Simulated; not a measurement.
# Where the muon stops in KTaO3

Aim: the sites at which an implanted muon comes to rest in KTaO3, and what a muon-spin experiment would see there. The muon is a hydrogen atom in the runs.

Method: DFT, PBE, plane-wave PAW, PAW set soft_2, spin-polarised where the cell is neutral, scalar-relativistic.

## 1. Starting point

The cell holds 21 atoms: 4 Ta, 4 K, 12 O and 1 H. Its edges and angles: a = 6.908 Å, b = 6.908 Å, c = 6.908 Å, α = 70.5°, β = 70.5°, γ = 109.5°. It derives from KTaO3. Nearest the centre at fractional (-0.003, 0.251, 0.259): H21 at 0.00 Å, O14 at 1.94 Å, O19 at 1.96 Å, K8 at 1.97 Å, K5 at 2.02 Å, O17 at 2.02 Å, O13 at 2.04 Å, Ta4 at 2.76 Å. The cell carries charge +1.

## 2. Start at (-0.003, 0.251, 0.259), cell charge +1

The muon is put into a void, 1.94 Å from the nearest atom. The cell has one electron fewer, as for a bare positive muon.

input.yaml

```yaml
crystal:
  lattice:
    - [-3.9883, 3.9883, -3.9883]
    - [3.9883, 3.9883, 3.9883]
    - [3.9883, 3.9883, -3.9883]
  atoms:
    - { symbol: Ta, position: [0.0, 0.0, 0.0] }
    - { symbol: Ta, position: [0.5, 0.0, 0.5] }
    - { symbol: Ta, position: [0.5, 0.5, 0.0] }
    - { symbol: Ta, position: [0.0, 0.5, 0.5] }
    - { symbol: K, position: [0.0, 0.5, 0.0] }
    - { symbol: K, position: [0.5, 0.5, 0.5] }
    - { symbol: K, position: [0.5, 0.0, 0.0] }
    - { symbol: K, position: [0.0, 0.0, 0.5] }
    - { symbol: O, position: [0.0, 0.25, 0.75] }
    - { symbol: O, position: [0.5, 0.25, 0.25] }
    - { symbol: O, position: [0.5, 0.75, 0.75] }
    - { symbol: O, position: [0.0, 0.75, 0.25] }
    - { symbol: O, position: [0.25, 0.25, 0.0] }
    - { symbol: O, position: [0.75, 0.25, 0.5] }
    - { symbol: O, position: [0.75, 0.75, 0.0] }
    - { symbol: O, position: [0.25, 0.75, 0.5] }
    - { symbol: O, position: [0.75, 0.0, 0.25] }
    - { symbol: O, position: [0.25, 0.0, 0.75] }
    - { symbol: O, position: [0.25, 0.5, 0.25] }
    - { symbol: O, position: [0.75, 0.5, 0.75] }
    - { symbol: H, position: [-0.00251, 0.25125, 0.25878] }
total_charge: 1
kpoints:
  mp_grid: { grid: [2, 2, 2] }
scf:
  lower_state_search: "off"
  occupations: { method: fermi_dirac, width: 0.02 }
hamiltonian:
  xc: pbe
output:
  efg:
    contact_densities: true
    quadrupole_moments_barn: { Ta: 3.17, K: 0.0603, O: -0.02558 }
  forces: true
# [... lines on directions and stored grids left out ...]
relax:
  f_tol: 0.03
  max_steps: 35
```

Launch:

```
$ dft run input.yaml --threads 4 --pin off --max-ram 8192MiB --backend cpu --events-out ev --progress --plain --runs-dir out
```

Numbers of over 12 decimals in the logs are rounded to 6 here.

Output:

```text
Ta: output.efg is read without spin–orbit coupling, which moves field gradients at and beside such atoms by some per cent and up to a factor of two; PAW files take it under magnetization.noncollinear and magnetization.spin_orbit
Engine: dft, x86_64-unknown-linux-gnu
Pseudopotentials: kind: paw
Pseudopotential: Ta, paw, valence charge 13, recommended cutoff 420 eV (normal), Ta.paw
Pseudopotential: K, paw, valence charge 9, recommended cutoff 420 eV (normal), K.paw
Pseudopotential: O, paw, valence charge 6, recommended cutoff 420 eV (normal), O.paw
Pseudopotential: H, paw, valence charge 1, recommended cutoff 420 eV (normal), H.paw
Functional definition: PBE
  parameter kappa = 0.804
  parameter beta = 0.066725
  exchange = pbe_x(kappa = kappa, mu = beta*pi^2/3)
  correlation = pbe_c(beta = beta)
Crystal: 21 atoms, lattice volume = 253.760 Å³
Basis set: ecut = 420 eV, 4921 PW (Γ), exchange–correlation on 96×96×96 points (8 copies of the dense FFT grid, shifted against one another)
Bands: 101, of which v1, the nominal top of the filled ones, is band 80 counted from 1 (79 counted from 0)
Symmetry: 1 space group operations
Space group: P1 (ITA 1), of the structure as read, at distance tolerance 6.3e-5 Å
k-points: 8
Non-local potential: Ta, projectors of the file, l = 0: 3, l = 1: 2, l = 2: 2, l = 3: 1
Non-local potential: K, projectors of the file, l = 0: 3, l = 1: 2, l = 2: 2
Non-local potential: O, projectors of the file, l = 0: 2, l = 1: 2, l = 2: 1
Non-local potential: H, projectors of the file, l = 0: 2, l = 1: 1
PAW form: soft (Blöchl's): semilocal exchange-correlation on the pseudo side does not see the compensation charge
PAW one-centre angular grid: Ta, 590 points (default); XC on 64 Gauss nodes
PAW one-centre angular grid: K, 110 points (default); XC on 64 Gauss nodes
PAW one-centre angular grid: O, 110 points (default); XC on 64 Gauss nodes
PAW one-centre angular grid: H, 110 points (default); XC on 64 Gauss nodes
Initial density: superposition of atomic densities (neutral atoms scaled as one to the charged cell's electrons: chi_scale 0, normalization atom), corrected by the library's trained network
Initial wavefunctions: pseudopotential atomic-orbital guess
Functional: x = pbe(κ = 0.804, μ = 0.219515), c = pbe(β = 0.066725)
SCF iter   1: F=—  HF=-52735.610114 eV  |F-HF|=—  |Δ(HF+E_count)|=         —  Δρ=1.86e-2  dr2=1.07e0  ethr=1.77e-3  ⟨swp⟩=6.0  Hψ=3206  notcnv=0  defer=62
preconditioner: auto → Resta (q_TF=auto, 2.526 Å⁻¹)  ε∞=4.8  [insulator: Δε(μ)=1.956 eV  Ē_g=13.035 eV  σ=0.020 eV  W_gap=1.00  n_scr=78 (ndim 8)  ℏωp=25.5 eV  f_vac=0.013  D(μ)=0.00/eV (n_scr^D=0)  ε∞_Penn≈4.8]
[...]
Fermi energy:    10.083240 eV
[...]
--- Forces (eV/Å), atoms counted from 1 ---
  atom   1  Ta     0.00998175     0.00867402     0.00695118
  atom   2  Ta    -0.01595377    -0.00949084    -0.00425870
  atom   3  Ta     0.00293698    -0.00906692     0.00271332
  atom   4  Ta    -0.00607800     0.01000519    -0.00831081
  atom   5  K      0.00096004    -0.00112257    -0.00771043
  atom   6  K      0.00774419     0.00039286     0.00336686
  atom   7  K      0.00064455     0.00124702     0.00085415
  atom   8  K      0.00284732     0.00004281     0.00519477
[...]
atom  18  O      0.01408119     0.00208331     0.00269162
  atom  19  O     -0.00762677    -0.00139022    -0.00008519
  atom  20  O      0.00505418    -0.00109827     0.00293978
  atom  21  H     -0.00295863    -0.00039605     0.00189267
  max |Σ_I F_I| component: 1.15e-4 eV/Å
--- PAW observables at the nuclei: V_zz in 10²¹ V/m², potentials from the cell's mean, atoms counted from 1 ---
[...]
atom  20  O  V_zz =    -2.165191   η = 0.8724   by run symmetry: allowed   C_q = +1.3392 MHz
            electrostatic potential = -626.503298 V   contact ρ = 2156.896562 e/Å³
  atom  21  H  V_zz =    +3.838935   η = 0.0162   by run symmetry: allowed
            electrostatic potential = -42.652616 V   contact ρ = 3.022463 e/Å³
--- Band table (eV; the first three rows and the last of 8) ---
  k-point 0: bands = [... 76 lower, 8.1799, 8.4693, 8.6945, 8.8856, 11.2393, 11.4815, 11.4875, 13.6897, ... 17 higher]
  k-point 1: bands = [... 76 lower, 8.1767, 8.2292, 8.3013, 8.4937, 12.6275, 12.6727, 12.7678, 12.8023, ... 17 higher]
  k-point 2: bands = [... 76 lower, 8.2777, 8.2895, 8.4158, 8.4183, 12.1570, 12.7676, 12.7805, 12.8835, ... 17 higher]
  k-point 7: bands = [... 76 lower, 8.0287, 8.5018, 8.7372, 8.9245, 11.3977, 11.5539, 11.6926, 13.6534, ... 17 higher]
--- Relaxed structure (30 steps of the walk, 27 accepted, 0 SCFs on fresh bases) ---
  F+E_penalty+E_count = -52738.57084440 eV   max|allowed force component| = 1.595e-2 eV/Å
  atoms:
    - { symbol: Ta, position: [-0.00320929, -0.00357076, 0.010771] }
    - { symbol: Ta, position: [0.485468, -0.015816, 0.509297] }
    - { symbol: Ta, position: [0.493282, 0.492948, 0.010774] }
    - { symbol: Ta, position: [0.00687955, 0.505591, 0.509275] }
    - { symbol: K, position: [0.00359822, 0.514243, -0.017437] }
    - { symbol: K, position: [0.504872, 0.496416, 0.499077] }
    - { symbol: K, position: [0.504747, -0.000307834, -0.00408847] }
    - { symbol: K, position: [0.00271842, -0.016137, 0.513789] }
    - { symbol: O, position: [0.00723027, 0.253234, 0.740382] }
    - { symbol: O, position: [0.506520, 0.250571, 0.243121] }
    - { symbol: O, position: [0.506703, 0.752709, 0.740387] }
    - { symbol: O, position: [0.0066216, 0.750656, 0.243131] }
    - { symbol: O, position: [0.256301, 0.252784, -0.00872237] }
    - { symbol: O, position: [0.775957, 0.253142, 0.471279] }
    - { symbol: O, position: [0.755713, 0.752242, -0.00765353] }
    - { symbol: O, position: [0.260522, 0.752581, 0.487225] }
    - { symbol: O, position: [0.762231, 0.010835, 0.244204] }
    - { symbol: O, position: [0.265744, 0.00867044, 0.739642] }
    - { symbol: O, position: [0.245308, 0.493894, 0.244186] }
    - { symbol: O, position: [0.751988, 0.494941, 0.739672] }
    - { symbol: H, position: [-0.101706, 0.251622, 0.350467] }
[key lines of the parts left out:]
SCF converged after 3 iterations
Free energy (F): -52738.570844 eV
```

The job ended after 76 s (4 threads of Intel Xeon Platinum 8488C (Sapphire Rapids), shared host; peak memory 1 GiB; 4.4 min of CPU time).

Step by step (22 of 30):

| step | energy less that of the first step (eV) | largest force component (eV/Å) |
| --- | --- | --- |
| 1 | 0.0000 | 1.7186 |
| 2 | -0.6811 | 0.9017 |
| 4 | -1.9463 | 2.9462 |
| 5 | -2.8018 | 1.8317 |
| 7 | -3.0647 | 1.2484 |
| 8 | -3.1799 | 0.4479 |
| 9 | -3.2537 | 0.2984 |
| 11 | -3.2855 | 0.0800 |
| 12 | -3.2855 | 0.0685 |
| 13 | -3.2857 | 0.0580 |
| 15 | -3.2861 | 0.0106 |
| 16 | -3.2861 | 0.0043 |
| 18 | -3.2861 | 0.0030 |
| 19 | -3.2861 | 0.0029 |
| 20 | -3.2861 | 0.0028 |
| 22 | -3.2861 | 0.0057 |
| 23 | -3.2863 | 0.0405 |
| 24 | -2.6703 | 2.2872 |
| 26 | -3.2888 | 0.0375 |
| 27 | -3.2900 | 0.0409 |
| 29 | -3.2900 | 0.0160 |
| 30 | -3.2900 | 0.0159 |

Relaxation steps 6, 24, 26 were tried and not accepted.

The atoms that moved most (Å):

| atom | dx | dy | dz | length |
| --- | --- | --- | --- | --- |
| H21 | 0.763 | -0.028 | 0.031 | 0.764 |
| O14 | -0.206 | 0.002 | 0.024 | 0.207 |
| K8 | -0.020 | 0.001 | -0.130 | 0.132 |
| K5 | -0.027 | 0.002 | 0.112 | 0.115 |
| Ta4 | 0.032 | 0.087 | -0.042 | 0.102 |
| Ta2 | 0.032 | -0.084 | -0.042 | 0.099 |
| O18 | -0.070 | 0.056 | 0.013 | 0.090 |
| O20 | -0.069 | -0.053 | 0.013 | 0.088 |

The relaxed structure:

```xyz
21
Lattice="-3.9883 3.9883 -3.9883 3.9883 3.9883 3.9883 3.9883 3.9883 -3.9883" Properties=species:S:1:pos:R:3 pbc="T T T"
Ta    0.0415    0.0159   -0.0444
Ta    0.0320    3.9043   -4.0305
Ta    0.0416    3.9764   -0.0443
Ta    4.0202    4.0750   -0.0421
K     1.9671    1.9958    2.1061
K     1.9567    5.9839   -2.0242
K    -2.0306    1.9955   -1.9980
K     1.9739    1.9956   -2.1243
O     3.9340    3.9917   -1.9717
O    -0.0512    3.9891   -1.9904
O     3.9340    7.9758   -1.9717
O     3.9371    3.9899    1.9978
O    -0.0488    1.9956    0.0208
O    -0.2055    5.9840   -3.9647
O    -0.0444    5.9837    0.0167
O     3.9057    5.9838    0.0193
O    -2.0228    4.0572   -3.9708
O     1.9246    4.0444   -3.9752
O     1.9653    3.9220    0.0175
O     1.9249    7.9232   -3.9752
H     2.8069    1.9957    0.0114
```

Nearest to the muon at the end: O 0.98 Å, O 2.10 Å, O 2.10 Å, K 2.26 Å, K 2.29 Å, Ta 2.41 Å. The second moment of the nuclear dipoles gives a zero-field width Δ of 0.109 μs⁻¹.

## 3. Start at (-0.003, 0.251, 0.259), neutral cell

The muon is put into a void, 1.94 Å from the nearest atom. The cell keeps the electron, as for muonium.

input.yaml, as its differences from that of step 2:

```diff
@@ -26,4 +26,5 @@
     - { symbol: O, position: [0.75, 0.5, 0.75] }
-    - { symbol: H, position: [-0.00251, 0.25125, 0.25878] }
-total_charge: 1
+    - { symbol: H, position: [-0.00251, 0.25125, 0.25878], spin: 0.8 }
+magnetization:
+  spin_polarized: true
 kpoints:
```

Output:

```text
[...]
Crystal: 21 atoms, lattice volume = 253.760 Å³
Basis set: ecut = 420 eV, 4921 PW (Γ), exchange–correlation on 96×96×96 points (8 copies of the dense FFT grid, shifted against one another)
Bands: 102, of which v1, the nominal top of the filled ones, is band 81 counted from 1 (80 counted from 0)
Symmetry: 1 space group operations
[...]
k-points: 8
[...]
Starting moments: Σ|m| = 0.8 μB on 1 of 21 sites
[...]
SCF iter   1: F=—  HF=-52727.325155 eV  |F-HF|=—  |Δ(HF+E_count)|=         —  Δρ=3.07e-2 (↑3.07e-2 ↓2.94e-2)  dr2=8.97e0  dr2_m=4.40e-2  M=1.000 μB ∫|m|=1.004 μB  β_m=1.00  ethr=3.10e-3  ⟨swp⟩=6.0  Hψ=6772  notcnv=0  defer=32
[...]
spin=Collinear: Resta preconditioning applied to the charge; magnetization (m = ρ↑ − ρ↓) channel mixes plain (no charge-response kernel on spin).
[...]
- { symbol: Ta, position: [-0.000122972, 0.499737, 0.500065] }
    - { symbol: K, position: [-0.00012318, 0.520124, -0.019632] }
    - { symbol: K, position: [0.499882, 0.500060, 0.500416] }
    - { symbol: K, position: [0.499881, 5.605423516336083e-5, 0.000420058] }
    - { symbol: K, position: [-0.00012297, -0.019930, 0.520421] }
    - { symbol: O, position: [-0.000117747, 0.250087, 0.750468] }
    - { symbol: O, position: [0.499961, 0.250085, 0.250384] }
    - { symbol: O, position: [0.499801, 0.750005, 0.750465] }
    - { symbol: O, position: [-0.000117816, 0.750009, 0.250386] }
    - { symbol: O, position: [0.256731, 0.249999, -0.00637416] }
    - { symbol: O, position: [0.743027, 0.249991, 0.507322] }
    - { symbol: O, position: [0.751251, 0.750083, -0.000979439] }
    - { symbol: O, position: [0.248514, 0.750076, 0.501751] }
    - { symbol: O, position: [0.743063, -0.00682229, 0.250472] }
    - { symbol: O, position: [0.248489, -0.00131203, 0.750387] }
    - { symbol: O, position: [0.256710, 0.506817, 0.250465] }
    - { symbol: O, position: [0.751280, 0.501472, 0.750380] }
    - { symbol: H, position: [-0.000126658, 0.250115, 0.250382] }
[key lines of the parts left out:]
SCF converged after 8 iterations
Magnetization: 0.9881 μB (80.9941 up, 80.0059 down)
Free energy (F): -52725.068921 eV
Fermi energy:    10.989980 eV
```

Wall time 33 s (4 threads); peak memory 1.1 GiB; 2 min of CPU time.

Relaxation path:

| step | energy less that of the first step (eV) | largest force component (eV/Å) |
| --- | --- | --- |
| 1 | 0.0000 | 1.3449 |
| 2 | -0.1694 | 0.5260 |
| 3 | -0.2039 | 0.1332 |
| 4 | -0.2072 | 0.0882 |
| 5 | -0.2088 | 0.0121 |

The atoms that moved most (Å):

| atom | dx | dy | dz | length |
| --- | --- | --- | --- | --- |
| K8 | 0.002 | 0.001 | -0.160 | 0.160 |
| K5 | 0.002 | 0.001 | 0.159 | 0.159 |
| H21 | -0.048 | -0.029 | 0.019 | 0.059 |
| O14 | 0.057 | 0.001 | -0.001 | 0.057 |
| O19 | 0.002 | 0.056 | -0.001 | 0.056 |
| O17 | 0.002 | -0.053 | -0.001 | 0.053 |
| O13 | -0.052 | 0.001 | -0.001 | 0.052 |
| O16 | 0.013 | 0.001 | -0.001 | 0.013 |

Final coordinates:

```xyz
21
Lattice="-3.9883 3.9883 -3.9883 3.9883 3.9883 3.9883 3.9883 3.9883 -3.9883" Properties=species:S:1:pos:R:3 pbc="T T T"
Ta    0.0053    0.0043   -0.0008
Ta   -0.0004    3.9926   -3.9891
Ta    0.0053    3.9869   -0.0008
Ta    3.9880    3.9870   -0.0008
K     1.9966    1.9956    2.1532
K     1.9965    5.9839   -1.9951
K    -1.9918    1.9956   -1.9951
K     1.9966    1.9956   -2.1546
O     3.9910    3.9900   -1.9952
O     0.0020    3.9900   -1.9952
O     3.9910    7.9777   -1.9952
O     3.9903    3.9894    1.9931
O    -0.0523    1.9956   -0.0014
O     0.0570    5.9838   -3.9897
O    -0.0086    5.9839   -0.0008
O     4.0015    5.9838   -0.0008
O    -1.9918    3.9353   -3.9897
O     1.9965    3.9786   -3.9891
O     1.9964    4.0441   -0.0014
O     1.9964    7.9891   -3.9891
H     1.9966    1.9956   -0.0006
```

Nearest to the muon at the end: O 2.05 Å, O 2.05 Å, O 2.05 Å, O 2.05 Å, K 2.15 Å, K 2.15 Å. The cell keeps 0.99 μB; muon coupling A_iso 4510 MHz.

## 4. Start at (-0.089, 0.085, 0.839), cell charge +1

The muon is put 0.93 Å from its nearest atom, a rough guess at a bonding site. The cell has one electron fewer, as for a bare positive muon.

input.yaml, as its differences from that of step 3:

```diff
@@ -26,5 +26,4 @@
     - { symbol: O, position: [0.75, 0.5, 0.75] }
-    - { symbol: H, position: [-0.00251, 0.25125, 0.25878], spin: 0.8 }
-magnetization:
-  spin_polarized: true
+    - { symbol: H, position: [-0.08865, 0.08524, 0.83865] }
+total_charge: 1
 kpoints:
@@ -41,3 +40,2 @@
   forces: true
-# [... lines on directions and stored grids left out ...]
 relax:
```

Output:

```text
[...]
Crystal: 21 atoms, lattice volume = 253.760 Å³
Basis set: ecut = 420 eV, 4921 PW (Γ), exchange–correlation on 96×96×96 points (8 copies of the dense FFT grid, shifted against one another)
Bands: 101, of which v1, the nominal top of the filled ones, is band 80 counted from 1 (79 counted from 0)
Symmetry: 1 space group operations
[...]
k-points: 8
[...]
SCF iter   1: F=—  HF=-52735.375440 eV  |F-HF|=—  |Δ(HF+E_count)|=         —  Δρ=1.12e-2  dr2=2.65e-1  ethr=1.77e-3  ⟨swp⟩=6.0  Hψ=3352  notcnv=0  defer=23
[...]
SCF iter   7: F=-52735.280734 eV  HF=-52735.280733 eV  |F-HF|=1.31e-6  |Δ(HF+E_count)|=   7.95e-7  Δρ=2.81e-5  dr2=1.60e-6  ethr=1.41e-8  ⟨swp⟩=4.8  Hψ=2505  notcnv=0
SCF 1 converged in 7 iterations: F = -52735.280734 eV  dr2 = 1.60e-6
[...]
- { symbol: Ta, position: [0.518040, 0.510710, -0.0029884] }
    - { symbol: Ta, position: [0.016571, 0.518435, 0.488289] }
    - { symbol: K, position: [0.00643849, 0.499247, 0.000652032] }
    - { symbol: K, position: [0.503168, 0.499205, 0.503884] }
    - { symbol: K, position: [0.489992, 0.000405111, 0.018264] }
    - { symbol: K, position: [0.021040, 0.001268, 0.488077] }
    - { symbol: O, position: [-0.021480, 0.227891, 0.757218] }
    - { symbol: O, position: [0.499492, 0.248206, 0.256548] }
    - { symbol: O, position: [0.498571, 0.747691, 0.756959] }
    - { symbol: O, position: [-0.00546634, 0.743486, 0.256793] }
    - { symbol: O, position: [0.246906, 0.251997, -0.000928775] }
    - { symbol: O, position: [0.751423, 0.241663, 0.514996] }
    - { symbol: O, position: [0.751424, 0.758589, -0.00192821] }
    - { symbol: O, position: [0.246904, 0.738137, 0.512931] }
    - { symbol: O, position: [0.750381, -0.00267613, 0.254827] }
    - { symbol: O, position: [0.247666, -0.00331401, 0.757370] }
    - { symbol: O, position: [0.247666, 0.497197, 0.256858] }
    - { symbol: O, position: [0.750379, 0.497370, 0.754782] }
    - { symbol: H, position: [-0.142374, 0.105536, 0.755795] }
[key lines of the parts left out:]
SCF converged after 5 iterations
Free energy (F): -52738.570879 eV
Fermi energy:    10.083619 eV
```

Elapsed: 26 s, on 4 threads; peak memory 1 GiB.

Relaxation path:

| step | energy less that of the first step (eV) | largest force component (eV/Å) |
| --- | --- | --- |
| 1 | 0.0000 | 12.3998 |
| 2 | -2.2157 | 3.1559 |
| 3 | -2.9314 | 1.3656 |
| 4 | -3.1544 | 0.7399 |
| 5 | -3.2246 | 0.6218 |
| 6 | -3.2671 | 0.3825 |
| 7 | -3.2617 | 0.6768 |
| 8 | -3.2819 | 0.0904 |
| 9 | -3.2889 | 0.1609 |
| 10 | -3.2901 | 0.0403 |
| 11 | -3.2901 | 0.0318 |
| 12 | -3.2901 | 0.0013 |

Relaxation step 7 was tried and not accepted.

The atoms that moved most (Å):

| atom | dx | dy | dz | length |
| --- | --- | --- | --- | --- |
| H21 | -0.035 | -0.464 | 0.626 | 0.780 |
| Ta1 | -0.039 | 0.093 | -0.117 | 0.154 |
| O9 | 0.026 | -0.145 | -0.031 | 0.151 |
| K8 | -0.126 | 0.041 | -0.031 | 0.137 |
| K7 | 0.114 | 0.035 | -0.031 | 0.124 |
| Ta2 | -0.041 | 0.103 | -0.045 | 0.120 |
| Ta4 | -0.039 | 0.093 | 0.054 | 0.114 |
| Ta3 | -0.041 | 0.103 | -0.017 | 0.112 |

The relaxed structure:

```cif
data_structure
_symmetry_space_group_name_H-M 'P 1'
_symmetry_Int_Tables_number 1
_cell_length_a 6.9079
_cell_length_b 6.9079
_cell_length_c 6.9079
_cell_angle_alpha 70.529
_cell_angle_beta 70.529
_cell_angle_gamma 109.471
_cell_volume 253.76
loop_
_atom_site_label
_atom_site_type_symbol
_atom_site_fract_x
_atom_site_fract_y
_atom_site_fract_z
_atom_site_occupancy
Ta1 Ta 0.01657 0.99702 0.00971 1
Ta2 Ta 0.51803 0.00718 0.50054 1
Ta3 Ta 0.51804 0.51071 0.99701 1
Ta4 Ta 0.01657 0.51843 0.48829 1
K5 K 0.00644 0.49925 0.00065 1
K6 K 0.50317 0.49921 0.50388 1
K7 K 0.48999 0.00041 0.01826 1
K8 K 0.02104 0.00127 0.48808 1
O9 O 0.97852 0.22789 0.75722 1
O10 O 0.49949 0.24821 0.25655 1
O11 O 0.49857 0.74769 0.75696 1
O12 O 0.99453 0.74349 0.25679 1
O13 O 0.24691 0.25200 0.99907 1
O14 O 0.75142 0.24166 0.51500 1
O15 O 0.75142 0.75859 0.99807 1
O16 O 0.24690 0.73814 0.51293 1
O17 O 0.75038 0.99732 0.25483 1
O18 O 0.24767 0.99669 0.75737 1
O19 O 0.24767 0.49720 0.25686 1
O20 O 0.75038 0.49737 0.75478 1
H21 H 0.85763 0.10554 0.75580 1
```

Nearest to the muon at the end: O 0.98 Å, O 2.10 Å, O 2.10 Å, K 2.26 Å, K 2.29 Å, Ta 2.41 Å. The second moment of the nuclear dipoles gives a zero-field width Δ of 0.109 μs⁻¹.

(Continued in part 2 of 2.)

[Logs are printed without paths, hosts, clocks, repeated set-up lines and the standing remarks that a program may print on its own settings, such as how far it seeks lower states.]

[Hosts, paths, dates, database ids (printed as entryN), source tags and the programs' standing remarks are cut or masked in the printed files.]
